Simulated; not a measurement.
# Formation energy and levels of the substitutional impurity Ga_Mg in MgF2 (P4_2/mnm)

Aim: at which Fermi levels does Ga_Mg in MgF2 (P4_2/mnm) change its charge? The model is a cell of 72 host atoms with 1 Mg taken out and 1 Ga put in.

Calculated with an electronic-structure code; place-levels on PBEsol runs: charge-transition levels and formation energies with image-charge correction and potential alignment at the atomic sites; PAW set soft_1.

## 1. Starting point

The cell holds 72 atoms: 23 Mg, 48 F and 1 Ga. Its edges and angles: a = 9.279 Å, b = 9.279 Å, c = 9.191 Å, α = 90.0°, β = 90.0°, γ = 90.0°. It derives from MgF2 (space group P4_2/mnm). Nearest the centre at fractional (0.500, 0.500, 0.667): Ga68 at 0.00 Å, F15 at 1.99 Å, F71 at 1.99 Å, F28 at 2.00 Å, F54 at 2.00 Å, F34 at 2.00 Å, F48 at 2.00 Å, Mg62 at 3.06 Å.

As a file:

```xyz
72
Lattice="9.2787 0.0000 0.0000 0.0000 9.2787 0.0000 0.0000 0.0000 9.1909" Properties=species:S:1:pos:R:3 pbc="T T T"
Mg    2.3197    2.3197    1.5318
Mg    0.0000    0.0000    0.0000
F     3.2315    3.2315    0.0000
F     3.7276    0.9118    1.5318
F     1.4079    1.4079    0.0000
F     0.9118    3.7276    1.5318
Mg    2.3197    2.3197    4.5955
Mg    0.0000    0.0000    3.0636
F     3.2315    3.2315    3.0636
F     3.7276    0.9118    4.5955
F     1.4079    1.4079    3.0636
F     0.9118    3.7276    4.5955
Mg    2.3197    2.3197    7.6591
Mg    0.0000    0.0000    6.1273
F     3.2315    3.2315    6.1273
F     3.7276    0.9118    7.6591
F     1.4079    1.4079    6.1273
F     0.9118    3.7276    7.6591
Mg    2.3197    6.9591    1.5318
Mg    0.0000    4.6394    0.0000
F     3.2315    7.8709    0.0000
F     3.7276    5.5512    1.5318
F     1.4079    6.0472    0.0000
F     0.9118    8.3669    1.5318
Mg    2.3197    6.9591    4.5955
Mg    0.0000    4.6394    3.0636
F     3.2315    7.8709    3.0636
F     3.7276    5.5512    4.5955
F     1.4079    6.0472    3.0636
F     0.9118    8.3669    4.5955
Mg    2.3197    6.9591    7.6591
Mg    0.0000    4.6394    6.1273
F     3.2315    7.8709    6.1273
F     3.7276    5.5512    7.6591
F     1.4079    6.0472    6.1273
F     0.9118    8.3669    7.6591
Mg    6.9591    2.3197    1.5318
Mg    4.6394    0.0000    0.0000
F     7.8709    3.2315    0.0000
F     8.3669    0.9118    1.5318
F     6.0472    1.4079    0.0000
F     5.5512    3.7276    1.5318
Mg    6.9591    2.3197    4.5955
Mg    4.6394    0.0000    3.0636
F     7.8709    3.2315    3.0636
F     8.3669    0.9118    4.5955
F     6.0472    1.4079    3.0636
F     5.5512    3.7276    4.5955
Mg    6.9591    2.3197    7.6591
Mg    4.6394    0.0000    6.1273
F     7.8709    3.2315    6.1273
F     8.3669    0.9118    7.6591
F     6.0472    1.4079    6.1273
F     5.5512    3.7276    7.6591
Mg    6.9591    6.9591    1.5318
Mg    4.6394    4.6394    0.0000
F     7.8709    7.8709    0.0000
F     8.3669    5.5512    1.5318
F     6.0472    6.0472    0.0000
F     5.5512    8.3669    1.5318
Mg    6.9591    6.9591    4.5955
Mg    4.6394    4.6394    3.0636
F     7.8709    7.8709    3.0636
F     8.3669    5.5512    4.5955
F     6.0472    6.0472    3.0636
F     5.5512    8.3669    4.5955
Mg    6.9591    6.9591    7.6591
Ga    4.6394    4.6394    6.1273
F     7.8709    7.8709    6.1273
F     8.3669    5.5512    7.6591
F     6.0472    6.0472    6.1273
F     5.5512    8.3669    7.6591
```

Screening for the image-charge correction: ε∞ = (2.03, 2.03, 2.06), ε0 = (5.73, 5.73, 4.84), from a response run on this crystal (DFPT, PBEsol) at that run's own cell.

The cell's shortest repeat is 9.2 Å.

## 2. The runs of each charge state

A transition level is the Fermi level at which two charge states cost the same, so each charge needs its own total energy, at its own relaxed structure.

Each atom starts 0.05 Å or so off its site in a random direction: a symmetric start keeps its symmetry, and would miss off-centre moves and Jahn–Teller distortions. Forces are taken at one point at (¼, ¼, ¼). The cell holds 1 electron more than the neutral one, with a uniform background that keeps it neutral on the whole.

The sampling was tested on the host first: at the k-points planned (1x1x1 shifted 0.25 0.25 0.25) its energy lies 0.000 eV an atom from the dense-mesh value, under the bound of 0.02 eV set for this test; that bounds the host's error, not the defect's.

One of the inputs; charge, spin and start change from state to state.

qm1.relax/input.yaml reads:

```yaml
crystal:
  lattice:
    - [4.63936861, 0.0, 0.0]
    - [0.0, 4.63936861, 0.0]
    - [0.0, 0.0, 3.06364118]
  atoms:
    - { symbol: Mg, position: [0.5, 0.5, 0.5] }
    - { symbol: Mg, position: [0.0, 0.0, 0.0] }
    - { symbol: F, position: [0.69653738, 0.69653738, 0.0] }
    - { symbol: F, position: [0.80346262, 0.19653738, 0.5] }
    - { symbol: F, position: [0.30346262, 0.30346262, 0.0] }
    - { symbol: F, position: [0.19653738, 0.80346262, 0.5] }
  supercell: [2, 2, 3]
  defects: [{ substitution: { at: 67, symbol: Ga } }]
total_charge: -1
basis:
  ecutwfc: 420
  xc_grid: 2
hamiltonian:
  xc: pbesol
  pseudopotentials: { kind: paw, paw: { folder: soft_1 }, xc_functional: pbe }
kpoints:
  mp_grid: { grid: [1, 1, 1], shift: [0.25, 0.25, 0.25] }
scf:
  occupations: { method: fixed }
  max_iter: 100
output:
  forces: true
  charged_corrections: { epsilon: [2.03, 2.03, 2.06], static_epsilon: [5.73, 5.73, 4.84] }
relax:
  f_tol: 0.02
  max_steps: 80
  random_displacement: { amplitude: 0.05, seed: 1491 }
checkpoint:
  write: "../qm1.relax.run"
  compress: false
  write_wavefunctions: true
  write_every: 100000
```

Started as:

```
> dft run input.yaml --threads 4 --pin off --max-ram 7536MiB --backend cpu --events-out ev --progress --plain --runs-dir out
```

Defect states can disperse in a cell of this size, so the energy is taken again at a 2×2×2 shifted mesh, on the relaxed structure.

The run of this state that the levels use, under PBEsol:

qm1.point/input.yaml reads:

```yaml
crystal:
  checkpoint: "../qm1.relax.run"
  host: checkpoint
total_charge: -1
basis:
  ecutwfc: 420
  xc_grid: 2
hamiltonian:
  xc: pbesol
  pseudopotentials: { kind: paw, paw: { folder: soft_1 }, xc_functional: pbe }
kpoints:
  mp_grid: { grid: [2, 2, 2], shift: [0.5, 0.5, 0.5] }
scf:
  occupations: { method: fermi_dirac, width: 0.01 }
  max_iter: 100
output:
  forces: true
  eigenvalues: true
  charged_corrections:
    epsilon: [2.03, 2.03, 2.06]
    static_epsilon: [5.73, 5.73, 4.84]
    defect_position: [0.5, 0.5, 0.666667]
  eigenstates: { localisation: true }
  populations: true
  band_densities: [{ bands: [v1, v1] }, { bands: [c1, c1] }]
  write_density: true
  write_potential: true
  volumetric_format: npy
checkpoint:
  read: "../qm1.relax.run"
  write: "../qm1.point.run"
  compress: false
  write_wavefunctions: false
  write_every: 100000
```

Relaxations under PBEsol at one point at (¼, ¼, ¼); times on 4 threads of Arm Neoverse V1, shared host:

```tsv
charge	moment (μB)	occupations	outcome	steps	largest displacement against the far atoms (Å)	time
−1	0	fixed	converged	6	0.36	82 s
0	1	fixed	converged	4	0.12	1.9 min
+1	0	fixed	converged	5	0.09	68 s
```

Single points under PBEsol at a 2×2×2 shifted mesh; times on 4 threads of Arm Neoverse V1, shared host:

```tsv
charge	moment (μB)	occupations	outcome	time
−1	0	fermi-dirac	converged	95 s
0	1	fermi-dirac	converged	3.8 min
+1	0	fermi-dirac	converged	83 s
```

Distances (Å) from Ga68 to the nearest atoms after relaxation with PBEsol:

```tsv
charge	moment (μB)	1.	2.	3.	4.	5.	6.
−1	0	F 2.22	F 2.23	F 2.36	F 2.36	F 2.36	F 2.36
0	1	F 2.07	F 2.08	F 2.12	F 2.12	F 2.12	F 2.12
+1	0	F 1.91	F 1.91	F 1.91	F 1.91	F 1.91	F 1.91
```

## 3. Levels against the band edges, PBEsol

A charged cell interacts with its images and the background, and its potential has another zero than the host's. place-levels removes the first by a point-charge model, screened by the static dielectric constant since the ions have relaxed around the charge, and the second by comparing potentials at atoms far from the defect.

The host is a run of the defect-free crystal in the same cutoffs, grids and k-points, so that basis and sampling errors cancel in part in the differences. Its band edges come from a run of the primitive cell that searches the zone for them. The host is run in a cell of 18 atoms on a matching mesh. Chemical potentials are energies per atom of Mg (hcp) and Ga (alpha-Ga (Cmce)), run with the same functional and cutoff.

levels.point.yaml reads:

```yaml
host:
  run: host.point.run
  levels_from: { run: edges.point.run }
states: [qm1.point.run, q0_M1.point.run, qp1.point.run]
geometry_from:
  qm1.point.run: qm1.relax.run
  q0_M1.point.run: q0_M1.relax.run
  qp1.point.run: qp1.relax.run
  host.point.run: host.relax.run
chemical_potentials:
  Mg:
    energy: -1912.054729
    dataset: "<sha256 of the dataset>"
  Ga:
    energy: -3743.205341
    dataset: <sha256 of the dataset>
epsilon: [2.03, 2.03, 2.06]
static_epsilon: [5.73, 5.73, 4.84]
vertical:
  - { from: qm1.point.run, to: qm1.point_neutral.run }
  - { from: qp1.point.run, to: qp1.point_neutral.run }
```

Started as:

```
> dft place-levels levels.point.yaml -- --threads 4 --pin off --max-ram 7536MiB
```

Numbers of over 12 decimals in the logs are rounded to 6 here.

Output:

```text
[... repeated set-up lines and file paths are left out, and long positions are rounded to six places ...]
(+1/0) 5.291 eV above the valence edge, 1.596 eV under the conduction edge; not on the lower envelope
(0/-1) 5.140 eV above the valence edge, 1.747 eV under the conduction edge; not on the lower envelope
(+1/-1) 5.216 eV above the valence edge, 1.671 eV under the conduction edge: charges between them are lowest nowhere
formation energy of charge +1: +0.036 eV with the Fermi level at the valence edge
formation energy of charge 0: +5.328 eV with the Fermi level at the valence edge
formation energy of charge -1: +10.468 eV with the Fermi level at the valence edge
vertical -1 to 0: no energy, since no alignment is typed
  the change from vertical[0].from (qm1.point.run) to vertical[0].to (qm1.point_neutral.run): by its potential at epsilon [2.03, 2.03, 2.06] it stands at 0.500 0.500 0.667, with an rms radius of about 1.9 Å (1.1 1.1 1.2 Å across the planes of the cell's [...]
vertical +1 to 0: no energy, since no alignment is typed
  the change from vertical[1].from (qp1.point.run) to vertical[1].to (qp1.point_neutral.run): by its spins about the atoms it stands at 0.500 0.500 0.666, with an rms radius of about 3.5 Å (2.0 2.0 2.0 Å across the planes of the cell's vectors); [...]
  edges by pbesol of host.levels_from (edges.point.run), its mesh sampled to repeats of 27.57 Å (the valence edge +0.099 eV and the conduction edge -0.585 eV from those of the host's own run), gap 6.887 eV; the host is sampled to repeats of 26.12 Å
  the defect's cells are sampled to repeats of 26.12 Å, like sampling
  charge +1: -86264.0914 eV with its correction of +0.453 eV, at epsilon [5.73, 5.73, 4.84], aligned at sites: +0.0462 eV, mean over 37 atomic sites at or beyond 4.60 Å from the defect at [0.5000, 0.5000, 0.6667], with +0.000000 for the charge's moments and [...]
  charge 0: +0.000 eV for its dipole among its images, +0.000 omitted
  charge -1: -86249.2496 eV with its correction of +0.338 eV, at epsilon [5.73, 5.73, 4.84], aligned at sites: +0.0694 eV, mean over 37 atomic sites at or beyond 4.60 Å from the defect at [0.5000, 0.5000, 0.6667], with -0.044861 for the charge's moments and [...]
  of states[2] (qp1.point.run): it parts from the run at its places by a charge that spreads by about 2 Å along one vector (1.6 Å or more is wide), by the spins about the atoms, where the cell does not tell a trapped carrier from a band state. [...]
  of states[1] (q0_M1.point.run): stability_check_not_made
  of states[0] (qm1.point.run): its alignment with the host at atomic sites is doubtful: the mean over the far sites moves by +0.0592 eV from their farther parts to their nearer, more than 0.05 eV. [...]
  of vertical[1].from (qp1.point.run): it parts from the run at its places by a charge that spreads by about 2 Å along one vector (1.6 Å or more is wide), by the spins about the atoms, where the cell does not tell a trapped carrier from a band state. [...]
```

Elapsed: 0.37 s, on 4 threads of Arm Neoverse V1, shared host.

Levels between the charges placed, in eV above the valence top:

```tsv
	gap (eV)	(+1/0)	(0/−1)
PBEsol	6.89	5.29	5.14
```

Corrections by state:

```tsv
charge	moment (μB)	image terms and alignment (eV)	band filling (eV)	ε used	over the lowest of its charge, as the program ranks them, band filling apart (eV)
+1	0.0	0.453	-	principal values (4.84, 5.73, 5.73)	0.000
0	1.0	0.000	-	-	0.000
−1	0.0	0.338	-	principal values (4.84, 5.73, 5.73)	0.000
```

The charged structures listed were also run neutral, and place-levels reads from each pair, by the potential or the spins, how wide the charge is by which they differ; that can be the carrier of either run.

```tsv
charge	rms radius (Å)	spread where it is widest against the cell (Å)	wide from (Å)	reading
+1	3.5	2.04	1.59	wide
−1	1.9	1.19	1.59	narrow
```

The neutral runs of these pairs need not share the spin of the lowest neutral state, and very wide values only mean spread over the cell.

From the program's caveats on the states, each cut to its opening words:

- charge +1: it parts from the run at its places by a charge that spreads by about 2 Å along one vector (1.6 Å or more is wide), by the spins about the atoms, where the [...]
- charge +1: its alignment with the host at atomic sites is doubtful: the mean over the far sites moves by +0.0529 eV from their farther parts to their nearer, more than [...]
- charge 0 (1 μB): flagged: stability check not made
- charge −1: its alignment with the host at atomic sites is doubtful: the mean over the far sites moves by +0.0592 eV from their farther parts to their nearer, more than [...]

Chemical potentials of the elements' reference phases, run alike. Formation energies (elemental references), with the Fermi level at the valence top and at the conduction bottom (gap 6.89 eV):

```tsv
charge	at valence top (eV)	at conduction bottom (eV)	correction included (eV)
+1	0.04	6.92	0.45
0	5.33	5.33	0.00
−1	10.47	3.58	0.34
```

Fermi level (eV), lowest formation energy (eV) and a bar:
```
     0.00       0.04 
     0.63       0.66 ####
     1.25       1.29 #######
     1.88       1.91 ###########
     2.50       2.54 ###############
     3.13       3.16 ###################
     3.76       3.80 #######################
     4.38       4.42 ##########################
     5.01       5.05 ##############################
     5.64       4.83 #############################
     6.26       4.21 #########################
     6.89       3.58 #####################
```

## 4. Effect of the sampling

The relaxations' own energies give the levels at their sampling, for comparison.

levels.relax_mesh.yaml reads:

```yaml
host:
  run: host.relax.run
  levels_from: { run: edges.relax.run }
states: [qm1.relax.run, q0_M1.relax.run, qp1.relax.run]
chemical_potentials:
  Mg:
    energy: -1912.054729
    dataset: "<sha256 of the dataset>"
  Ga:
    energy: -3743.205341
    dataset: <sha256 of the dataset>
```

Started as:

```
> dft place-levels levels.relax_mesh.yaml -- --threads 4 --pin off --max-ram 7536MiB
```

Output:

```text
[...]
formation energy of charge +1: +0.036 eV with the Fermi level at the valence edge
formation energy of charge 0: +5.328 eV with the Fermi level at the valence edge
formation energy of charge -1: +10.469 eV with the Fermi level at the valence edge
  edges by pbesol of host.levels_from (edges.relax.run), its mesh sampled to repeats of 27.57 Å (the valence edge +0.099 eV and the conduction edge -0.585 eV from those of the host's own run), gap 6.887 eV; the host is sampled to repeats of 13.06 Å
[... the lines on each state left out ...]
```

The job ended after 0.14 s (4 threads).

Levels between neighbouring charges, in eV above the valence top:

```tsv
	gap (eV)	(+1/0)	(0/−1)
one point at (¼, ¼, ¼)	6.89	5.29	5.14
a 2×2×2 shifted mesh	6.89	5.29	5.14
```

Going from one point at (¼, ¼, ¼) to a 2×2×2 shifted mesh moves the levels that carry no band-filling term by up to 0.00 eV and formation energies against the elements by up to 0.00 eV.

## 5. Results

* gap of the host: 6.89 eV (PBEsol)
* level (plus 1/0): 5.29 eV above the valence top, not a change between lowest states
* level (0/minus 1): 5.14 eV above the valence top, not a change between lowest states
* level (plus 1/minus 1): 5.22 eV above the valence top
* lowest of the charges placed, just above the valence top (0.02 eV): +1
* lowest of the charges placed, just below the conduction bottom (0.02 eV): −1
* lowest formation energy at mid-gap of the charges run, elemental references: 3.48 eV

**Reading.** Of the charges placed (−1, 0 and +1), the lowest changes at 5.22 eV (+1/−1) above the valence top, in a gap of 6.89 eV. (+1/−1) passes over charge 0, which lies 0.08 eV above the two there; a lower structure or spin state of it, if missed, would change that. Charges above +1 and below −1 were not placed, so these runs say nothing of levels that involve them. States placed: +1 at 0 μB; 0 at 1 μB; −1 at 0 μB. Other spin states or structures, where not listed, weren't placed. Ga is taken at its element; compounds, which aren't counted here, bound the chemical potentials and would shift these formation energies. Going from one point at (¼, ¼, ¼) to a 2×2×2 shifted mesh moves the levels that carry no band-filling term by up to 0.00 eV and formation energies against the elements by up to 0.00 eV. The program doubts the alignment of potentials for at least one state, a sign that the cell is small. Limits: PBEsol makes the gap too small and tends to spread out bound carriers; where a gas molecule sets a chemical potential or the host's formation energy, its binding is uncorrected.

[Logs are printed without paths, hosts, clocks, repeated set-up lines and the standing remarks that a program may print on its own settings, such as how far it seeks lower states.]

[Hosts, paths, dates, database ids (printed as entryN), source tags and the programs' standing remarks are cut or masked in the printed files.]

[Where a table of states has a column of steps, it counts the stored structures, which are thinned; the runs took as many ionic steps or more.]

[A defect's name tells the site on which it was built; relaxed atoms can leave that site.]

[For some hosts the program warned that the k-mesh of the response run may be too coarse for force constants and the static dielectric constant; such warnings are not shown here.]
